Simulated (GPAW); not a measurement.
# Core-hole calculation of the Zr L₃ edge in ZrCl (P-3m1), part 2 of 2

Aim: the near-edge shape at the Zr L₃ edge of ZrCl (P-3m1), and what the core hole does to it.

GPAW 26.7.0; X-ray absorption from dipole matrix elements to empty bands, plane-wave PAW LDA.

So far. Step 2 (The field without a hole): The mesh shows no gap, so the system is treated as a metal and the core electron is put at the Fermi level (neutral cell). Step 3 (Spectrum without a core hole, Zr atom 1): Main maxima below 30 eV (height): 3.4 eV (3.61), 11.2 eV (0.80) and 20.4 eV (0.61). At an L edge the dipole rule selects empty d (and weakly s) states on the absorber, and the strong line at the onset measures the empty part of its d band.

## (5) Spectrum with XCH, Zr atom 1

The holes are 6.7 Å apart. In GPAW the data set carries the hole's charge, so charge=0 means a charged cell and charge=-1 a neutral one. The excited electron is kept in the cell, where it fills the lowest empty states and screens the hole. After the field has converged, empty bands are computed with the density fixed and the dipole matrix elements are summed.

File xas.py:

```python
import numpy as np
from ase import Atoms
from ase.parallel import parprint, paropen
from gpaw import GPAW, PW, FermiDirac, Mixer, MixerDif, setup_paths
from gpaw.test import gen
setup_paths.insert(0, '.')
gen('Zr', name='fch2p', xcname='LDA', corehole=(2, 1, 1), write_xml=True)
from gpaw.mpi import world
world.barrier()

atoms = Atoms('Zr8Cl8',
    cell=[[-3.34721105, -5.7975396, 0],
     [-6.6944221, 0, 0],
     [0, 0, -9.5681473]],
    scaled_positions=[[0.66666667, 0.16666667, 0.63112519],
     [0.66666667, 0.66666667, 0.63112519],
     [0.16666667, 0.16666667, 0.63112519],
     [0.16666667, 0.66666667, 0.63112519],
     [0.83333333, 0.83333333, 0.36887481],
     [0.83333333, 0.33333333, 0.36887481],
     [0.33333333, 0.83333333, 0.36887481],
     [0.33333333, 0.33333333, 0.36887481],
     [0.66666667, 0.16666667, 0.1809483],
     [0.66666667, 0.66666667, 0.1809483],
     [0.16666667, 0.16666667, 0.1809483],
     [0.16666667, 0.66666667, 0.1809483],
     [0.83333333, 0.83333333, 0.8190517],
     [0.83333333, 0.33333333, 0.8190517],
     [0.33333333, 0.83333333, 0.8190517],
     [0.33333333, 0.33333333, 0.8190517]],
    pbc=True)
atoms.calc = calc = GPAW(legacy_gpaw=True, mode=PW(430), xc='LDA', setups={0: 'fch2p'},
    kpts={'size': (3, 3, 2), 'gamma': True}, occupations=FermiDirac(0.1),
    charge=-1, mixer=Mixer(0.1, 5, 50), maxiter=150,
    convergence={'density': 0.0001}, txt='scf.txt')
energy = atoms.get_potential_energy() + calc.get_reference_energy()
ef = calc.get_fermi_level()
out = dict(energy=energy, fermi=ef, forces=atoms.get_forces().tolist())
parprint(f'all-electron energy {energy:.4f} eV, Fermi level {ef:.4f} eV')
ev = np.array([[calc.get_eigenvalues(k, s) for k in range(len(calc.get_ibz_k_points()))] for s in range(calc.get_number_of_spins())])
out['homo'], out['lumo'], out['counts'] = ev[ev < ef].max(), ev[ev > ef].min(), sorted(set((ev < ef).sum((0, 2)).tolist()))
out['filled'] = (ev[:, 0] < ef).sum(1).tolist()

from ase.units import Ha
from gpaw.xas import dipole_matrix_elements
nb = int(calc.get_number_of_electrons() / 2) + 263
top, nb = nb, nb + 8 + nb // 12
nscf = calc.fixed_density(kpts={'size': (3, 3, 2), 'gamma': True}, nbands=nb,
    convergence={'bands': top, 'eigenstates': 1e-5}, maxiter=60, txt='nscf.txt')
cell = atoms.cell.array
ops = [cell.T @ U.T @ np.linalg.inv(cell.T) for U in nscf.wfs.kd.symmetry.op_scc]
E = np.arange(-6, 34, 0.1)
fwhm = np.interp(E, [4, 25], [1.57, 3.5])
Y, X, zero, highest = 0, 0, 1e9, 1e9
for spin in range(nscf.get_number_of_spins()):
    wfs = nscf.wfs
    A = dipole_matrix_elements(wfs.setups[0])
    eps = np.zeros((wfs.kd.nibzkpts, nb))
    d = np.zeros((3, A.shape[1], wfs.kd.nibzkpts, nb), complex)
    for kpt in wfs.kpt_u:
        if kpt.s == spin and 0 in kpt.P_ani:
            eps[kpt.k] = kpt.eps_n * Ha
            d[:, :, kpt.k] = (kpt.weight * wfs.nspins / 2) ** 0.5 * np.inner(A, kpt.P_ani[0])
    world.sum(eps)
    world.sum(d)
    T = np.einsum('amkn,bmkn->abkn', d, d.conj()).real
    T = sum(np.einsum('ai,ijkn,bj->abkn', R, T, R) for R in ops) / len(ops)
    empty = eps > ef
    zero, highest = min(zero, eps[empty].min()), min(highest, eps[:, top - 1].min())
    lines = [(eps, T, empty)] if spin == 0 else lines + [(eps, T, empty)]
for eps, T, empty in lines:
    f = np.einsum('aakn->akn', T).reshape(3, -1)
    x = eps.ravel() - zero
    w = np.interp(x, E, fwhm) / 2.35482
    g = np.exp(-0.5 * ((E[:, None] - x) / w) ** 2) / (w * (2 * np.pi) ** 0.5)
    Y = Y + (f * empty.ravel()) @ g.T
    X = X + (f * ~empty.ravel()) @ g.T
out.update(E=E.round(2).tolist(), xas=Y.tolist(), xes=X.tolist(), zero=zero, valid=highest - zero, nk=len(eps), nb=nb)
for i in range(0, len(E), 10):
    parprint(f'{E[i]:7.2f}', *(f'{v:10.3e}' for v in Y[:, i]))
import json
with paropen('out.json', 'w') as f:
    json.dump(out, f)
```

Run with:

```sh
> OMP_NUM_THREADS=1 mpirun -n 4 gpaw python xas.py
```

Numbers of over 12 decimals in the logs are rounded to 6 here.

The log of the run:

```text
Input parameters:
  charge: -1
  convergence: {density: 0.0001}
  kpts: {gamma: True,
         size: (3, 3, 2)}
  maxiter: 150
  mixer: {backend: pulay,
          beta: 0.1,
          method: separate,
          nmaxold: 5,
          weight: 50}
  mode: {ecut: 430.0,
         name: pw}
  occupations: {fixmagmom: False,
                name: fermi-dirac,
                width: 0.1}
  setups: {0: fch2p}

Initialize ...

[... PAW data sets ...]

Reference energy: -880194.179304  # eV

Spin-paired calculation

[... convergence settings ...]
Symmetries present (total): 2
  [... symmetry matrices ...]

18 k-points: 3 x 3 x 2 Monkhorst-Pack grid + [0.000000,0.000000,1/4]
8 k-points in the irreducible part of the Brillouin zone
       k-points in crystal coordinates                weights
   0:     0.00000000    0.00000000    0.00000000          1/18
   1:     0.00000000    0.00000000    0.50000000          1/18
   2:     0.33333333   -0.33333333    0.00000000          2/18
   3:     0.33333333   -0.33333333    0.50000000          2/18
   4:     0.33333333    0.00000000    0.00000000          2/18
   5:     0.33333333    0.00000000    0.50000000          2/18
   6:     0.33333333    0.33333333    0.00000000          4/18
   7:     0.33333333    0.33333333    0.50000000          4/18

Wave functions: Plane wave expansion
  Cutoff energy: 430.000 eV
  Number of coefficients (min, max): 7482, 7551
  Pulay-stress correction: 0.000000 eV/Ang^3 (de/decut=0.000000)
  Using FFTW library
  Wavefunction extrapolation:
    Improved wavefunction reuse through dual PAW basis

Occupation numbers: Fermi-Dirac:
  width: 0.1000  # eV

Eigensolver
   Davidson(niter=2)

Densities:
  Coarse grid: 35*35*48 grid
  Fine grid: 70*70*96 grid
  Total Charge: 0.000000

Density mixing:
  Method: separate
  Backend: pulay
  Linear mixing parameter: 0.1
  old densities: 5
  Width of damping distribution: 1.1
  Damping of long wavelength oscillations: 50

[... Hamiltonian set-up ...]
Number of atoms: 16
Number of atomic orbitals: 136
Number of bands in calculation: 96
Number of valence electrons: 153
Bands to converge: occupied

... initialized

Initializing position-dependent things.

Density initialized from atomic densities
Creating initial wave functions:
  96 bands from LCAO basis set

                  Cl      Cl
            Cl      Cl
             Zr      Zr

       Zr      Zr
                  Zr      Zr

            Zr      Zr
             Cl      Cl
       Cl      Cl

Atomic positions and initial magnetic moments

Positions:
   0 Zr    -3.347211   -3.865026   -6.038699    ( 0.0000,  0.0000,  0.0000)
   1 Zr    -6.694422   -3.865026   -6.038699    ( 0.0000,  0.0000,  0.0000)
   2 Zr    -1.673606   -0.966257   -6.038699    ( 0.0000,  0.0000,  0.0000)
   3 Zr    -5.020817   -0.966257   -6.038699    ( 0.0000,  0.0000,  0.0000)
   4 Zr    -8.368028   -4.831283   -3.529449    ( 0.0000,  0.0000,  0.0000)
   5 Zr    -5.020817   -4.831283   -3.529449    ( 0.0000,  0.0000,  0.0000)
   6 Zr    -6.694422   -1.932513   -3.529449    ( 0.0000,  0.0000,  0.0000)
[...]
13 Cl    -5.020817   -4.831283   -7.836807    ( 0.0000,  0.0000,  0.0000)
  14 Cl    -6.694422   -1.932513   -7.836807    ( 0.0000,  0.0000,  0.0000)
  15 Cl    -3.347211   -1.932513   -7.836807    ( 0.0000,  0.0000,  0.0000)

Unit cell:
           periodic     x           y           z      points  spacing
  1. axis:    yes   -3.347211   -5.797540    0.000000    35     0.1656
  2. axis:    yes   -6.694422    0.000000    0.000000    35     0.1656
  3. axis:    yes    0.000000    0.000000   -9.568147    48     0.1993

  Lengths:   6.694422   6.694422   9.568147
  Angles:   90.000000  90.000000  60.000000

Effective grid spacing dv^(1/3) = 0.1848

iter:   1  -138.376433
iter:   2  -118.258254   -0.22  -1.01
iter:   3  -116.179583   -0.83  -1.26
iter:   4  -115.418546   -1.18  -1.41
iter:   5  -115.047413   -1.62  -1.56
iter:   6  -114.913452   -1.75  -1.72
iter:   7  -114.908533   -2.92  -2.05
iter:   8  -114.960673c  -2.24  -2.08
iter:   9  -114.916928c  -2.92  -2.27
iter:  10  -114.914580c  -3.10  -2.73
iter:  11  -114.913140c  -4.00  -2.98
iter:  12  -114.912237c  -4.51  -3.10
iter:  13  -114.912344c  -4.92  -3.40
iter:  14  -114.912224c  -5.83  -3.57
iter:  15  -114.912212c  -5.65  -3.65
iter:  16  -114.912187c  -6.14  -3.83
iter:  17  -114.912188c  -6.04  -4.00c
iter:  18  -114.912178c  -6.60  -4.10c
iter:  19  -114.912179c  -7.52c -4.51c

Converged after 19 iterations.

Dipole moment: (-0.183768, 0.090162, 0.025153) |e|*Ang

Energy contributions relative to reference atoms: (reference = -880194.179304)

Kinetic:        +31.379105
Potential:      -45.776710
External:        +0.000000
XC:            -102.479486
Entropy (-ST):   -0.308192
Local:           +2.119008
SIC:             +0.000000
--------------------------
Free energy:   -115.066275
Extrapolated:  -114.912179

Showing only first 2 kpts
 Kpt  Band  Eigenvalues  Occupancy
  0    74      5.42817    1.99998
  0    75      6.92796    0.06062
  0    76      7.15222    0.00662
  0    77      7.15223    0.00662

  1    74      5.42477    1.99998
  1    75      6.94129    0.05326
  1    76      7.15380    0.00651
[...]
Fermi level: 6.58141

No gap
No difference between direct/indirect transitions

Forces in eV/Ang:
  0 Zr    0.00000   -0.00001   -0.10225
  1 Zr    0.00000    0.10819   -0.54901
  2 Zr    0.09369   -0.05409   -0.54901
  3 Zr   -0.09369   -0.05409   -0.54901
  4 Zr   -0.11092    0.06404    0.10960
  5 Zr    0.11092    0.06404    0.10960
  6 Zr    0.00000    0.00000    0.39451
[...]
13 Cl    0.20460    0.11812    0.91904
 14 Cl    0.00000   -0.00000    0.57921
 15 Cl    0.00000   -0.23625    0.91902
Scalar-relativistic atomic LDA calculation for Zr (Zirconium, Z=40)
Core hole in 2p state (2p occupation: 5.0)
750 radial gridpoints.
|------------------------------------------------|
|------------------------------------------------|
[... the atom generator's iteration count ...]

Energy contributions:
-------------------------
Kinetic:    +3608.183840
XC:          -105.876327
Potential:  -7013.161509
-------------------------
Total:      -3510.853996

state      eigenvalue         ekin         rmax
-----------------------------------------------
1s^2.0 :  -659.319864   829.991303        0.024
2s^2.0 :   -94.022295   169.358225        0.136
2p^5.0 :   -84.711298   163.756660        0.109
3s^2.0 :   -16.168244    44.633662        0.403
3p^6.0 :   -13.026087    41.547362        0.394
3d^10.0:    -7.813394    37.134274        0.334
4s^2.0 :    -2.562275    10.019892        1.041
4p^6.0 :    -1.713640     8.160692        1.124
4d^2.0 :    -0.526558     4.297580        1.415
5s^2.0 :    -0.430573     1.604074        2.789
5p^0.0 :    -0.273498     1.088363        3.372
-----------------------------------------------
(units: Bohr and Hartree)

Generating PAW setup
Kinetic energy of the core from tauc = 3590.317646
Cutoffs:
rc(s)=2.500
rc(p)=2.520
rc(d)=2.350
rc(vbar)=2.400
rc(comp)=2.370
rc(nct)=2.520

Kinetic energy of the core states: 3527.376594
Charge: 1.0
Core electrons: 27.0
Valence electrons: 12.0
Pseudo-core charge: 0.000503
Shape function alpha=1.780
Pseudo-electron charge 6.353819
state    eigenvalue         norm
--------------------------------
4s(2) :    -2.562275     0.463866
5s(2) :    -0.430573     0.974142
4p(6) :    -1.713640     0.351200
5p(0) :    -0.273498     0.962939
4d(2) :    -0.526558     0.685051
*d    :     0.473442
--------------------------------

Diagonalizing with gridspacing h=0.050

state   all-electron     PAW
-------------------------------
4s:      -2.562275    -2.562766
4p:      -1.713640    -1.714321
4d:      -0.526558    -0.527181
*f:                   -0.033204
-------------------------------
all-electron energy -880309.0915 eV, Fermi level 6.5814 eV
[...]
31.00  9.698e-06  9.698e-06  1.054e-05
  32.00  9.149e-06  9.149e-06  1.005e-05
  33.00  8.806e-06  8.806e-06  9.513e-06
```

It took 4.4 min on 4 MPI ranks of Arm Neoverse V2, shared host; peak memory 0.65 GiB; 18 min of CPU time.

The Zr L₃ spectrum, Zr atom 1, excited-electron core hole (neutral cell) (energy from the lowest empty level; intensity scaled to a mean of 1 over the first 20 eV; polarised curves are means over the symmetry-equivalent atoms):

```
E (eV)  isotropic  ε ⊥ c  ε ∥ c
  -2.0       0.00   0.00   0.00
  -1.4       0.05   0.04   0.06
  -0.8       0.31   0.28   0.37
  -0.2       1.10   1.05   1.21
   0.4       2.20   2.15   2.31
   1.0       2.83   2.78   2.93
   1.6       3.05   2.99   3.18
   2.2       3.39   3.31   3.55
   2.8       3.32   3.25   3.47
   3.4       2.53   2.52   2.54
   4.0       1.44   1.49   1.34
   4.6       0.69   0.74   0.58
   5.2       0.45   0.50   0.37
   5.8       0.45   0.46   0.42
   6.4       0.45   0.44   0.48
   7.0       0.45   0.41   0.51
   7.6       0.48   0.44   0.55
   8.2       0.56   0.53   0.61
   8.8       0.62   0.62   0.62
   9.4       0.65   0.68   0.59
  10.0       0.68   0.73   0.59
  10.6       0.71   0.75   0.65
  11.2       0.72   0.73   0.69
  11.8       0.69   0.69   0.70
  12.4       0.64   0.62   0.66
  13.0       0.56   0.54   0.59
  13.6       0.49   0.47   0.52
  14.2       0.44   0.44   0.46
  14.8       0.43   0.43   0.42
  15.4       0.43   0.44   0.41
  16.0       0.45   0.47   0.42
  16.6       0.48   0.50   0.44
  17.2       0.51   0.53   0.47
  17.8       0.54   0.55   0.50
  18.4       0.56   0.57   0.54
  19.0       0.57   0.57   0.57
  19.6       0.59   0.58   0.60
  20.2       0.59   0.58   0.61
  20.8       0.58   0.57   0.60
  21.4       0.57   0.56   0.59
  22.0       0.57   0.55   0.59
  22.6       0.57   0.55   0.60
  23.2       0.57   0.55   0.60
  23.8       0.56   0.55   0.59
  24.4       0.55   0.54   0.56
  25.0       0.53   0.53   0.53
  25.6       0.52   0.52   0.50
  26.2       0.51   0.52   0.48
  26.8       0.50   0.51   0.47
  27.4       0.50   0.51   0.48
  28.0       0.51   0.51   0.49
  28.6       0.52   0.52   0.51
  29.2       0.53   0.53   0.53
  29.8       0.54   0.53   0.55
  30.4       0.54   0.53   0.56
  31.0       0.53   0.51   0.56
  31.6       0.51   0.50   0.55
```

Main maxima below 30 eV (height): 2.4 eV (3.45), 11.0 eV (0.72) and 20.0 eV (0.59). 

## (6) With and without the hole

Both curves are counted from their own zero, so only the shift of weight within the empty states shows.

```
E (eV)  no hole   XCH
  -2.0     0.00  0.00
  -1.0     0.12  0.18
   0.0     0.81  1.47
   1.0     1.52  2.83
   2.0     1.83  3.28
   3.0     3.38  3.12
   4.0     2.90  1.44
   5.0     1.06  0.49
   6.0     0.63  0.45
   7.0     0.53  0.45
   8.0     0.57  0.53
   9.0     0.67  0.63
  10.0     0.73  0.68
  11.0     0.80  0.72
  12.0     0.77  0.68
  13.0     0.65  0.56
  14.0     0.52  0.45
  15.0     0.46  0.43
  16.0     0.47  0.45
  17.0     0.51  0.50
  18.0     0.55  0.54
  19.0     0.58  0.57
  20.0     0.61  0.59
  21.0     0.60  0.58
  22.0     0.59  0.57
  23.0     0.59  0.57
  24.0     0.58  0.56
  25.0     0.55  0.53
  26.0     0.53  0.51
  27.0     0.52  0.50
  28.0     0.52  0.51
  29.0     0.54  0.53
  30.0     0.55  0.54
  31.0     0.54  0.53
  32.0     0.51  0.50
```

With each curve scaled to its own mean, the area from −2 to 6 eV with the hole is 13.0 against 11.9, and the centre of weight from −1 to 20 eV moves by -0.8 eV (first and strongest maxima below 20 eV: 3.4 eV (3.61) and 11.2 eV (0.80) without the hole, 2.4 eV (3.45) and 11.0 eV (0.72) with it); the shape changes all the same, by 44 % r.m.s.

## (7) Results

```
absorber and edge             : Zr L₃, atom 1 of the ground-state input (counted from 1)
surroundings                  : 3 Cl at 2.64 Å (pyramidal, site symmetry 3m)
highest intensity below 24 eV : 2.4 eV above the zero, height 3.45
```

**Reading.** The Zr L₃ edge of atom 1, with 3 Cl at 2.64 Å (pyramidal, site symmetry 3m), has its highest intensity of the first 24 eV at 2.4 eV above the zero, 3.5 times the mean level of the first 20 eV (Gaussian full width 1.57 eV up to 4 eV, rising linearly to 3.5 eV at 25 eV). With each curve scaled to its own mean, the area from −2 to 6 eV with the hole is 13.0 against 11.9, and the centre of weight from −1 to 20 eV moves by -0.8 eV (first and strongest maxima below 20 eV: 3.4 eV (3.61) and 11.2 eV (0.80) without the hole, 2.4 eV (3.45) and 11.0 eV (0.72) with it); the shape changes all the same, by 44 % r.m.s. At the Zr L₃ edge of atom 1 polarisation matters most near 2.4 eV, where the curves differ by 0.3 on this scale. 1 further run of this session is left out of this account as redundant. Only the L₃ part is meant: spin–orbit coupling of the core level isn't computed and the L₂ copy isn't added. The script folds with a Gaussian, whereas the core hole's own line is a Lorentzian, so the onset is too steep and the first peak too high. The unit cell's mesh shows no gap over 0.35 eV. That is right for a metallic compound; for a small-gap or correlated insulator it would be the fault of the functional or of the assumed magnetic order, and the hole would be screened too well. The mesh is coarse (0.36 Å⁻¹ between points), so small maxima may be mesh ripples. The structure is a computed Materials Project entry and may be a hypothetical form.

[Banner, clock and machine lines of the logs are left out without a mark of their own.]

[Logs are printed without paths, hosts, clocks, repeated set-up lines and the standing remarks that a program may print on its own settings, such as how far it seeks lower states.]

[Hosts, paths, dates, database ids (printed as entryN), source tags and the programs' standing remarks are cut or masked in the printed files.]

[Lists of maxima count a maximum above −3 eV only where it reaches 4 % of the highest in the window and stands out from its surroundings by 2 % of it (1.5 % where it reaches 55 %); shoulders and weaker maxima are passed over, and of the rest the first, up to two pre-edge ones and the few strongest are named.]
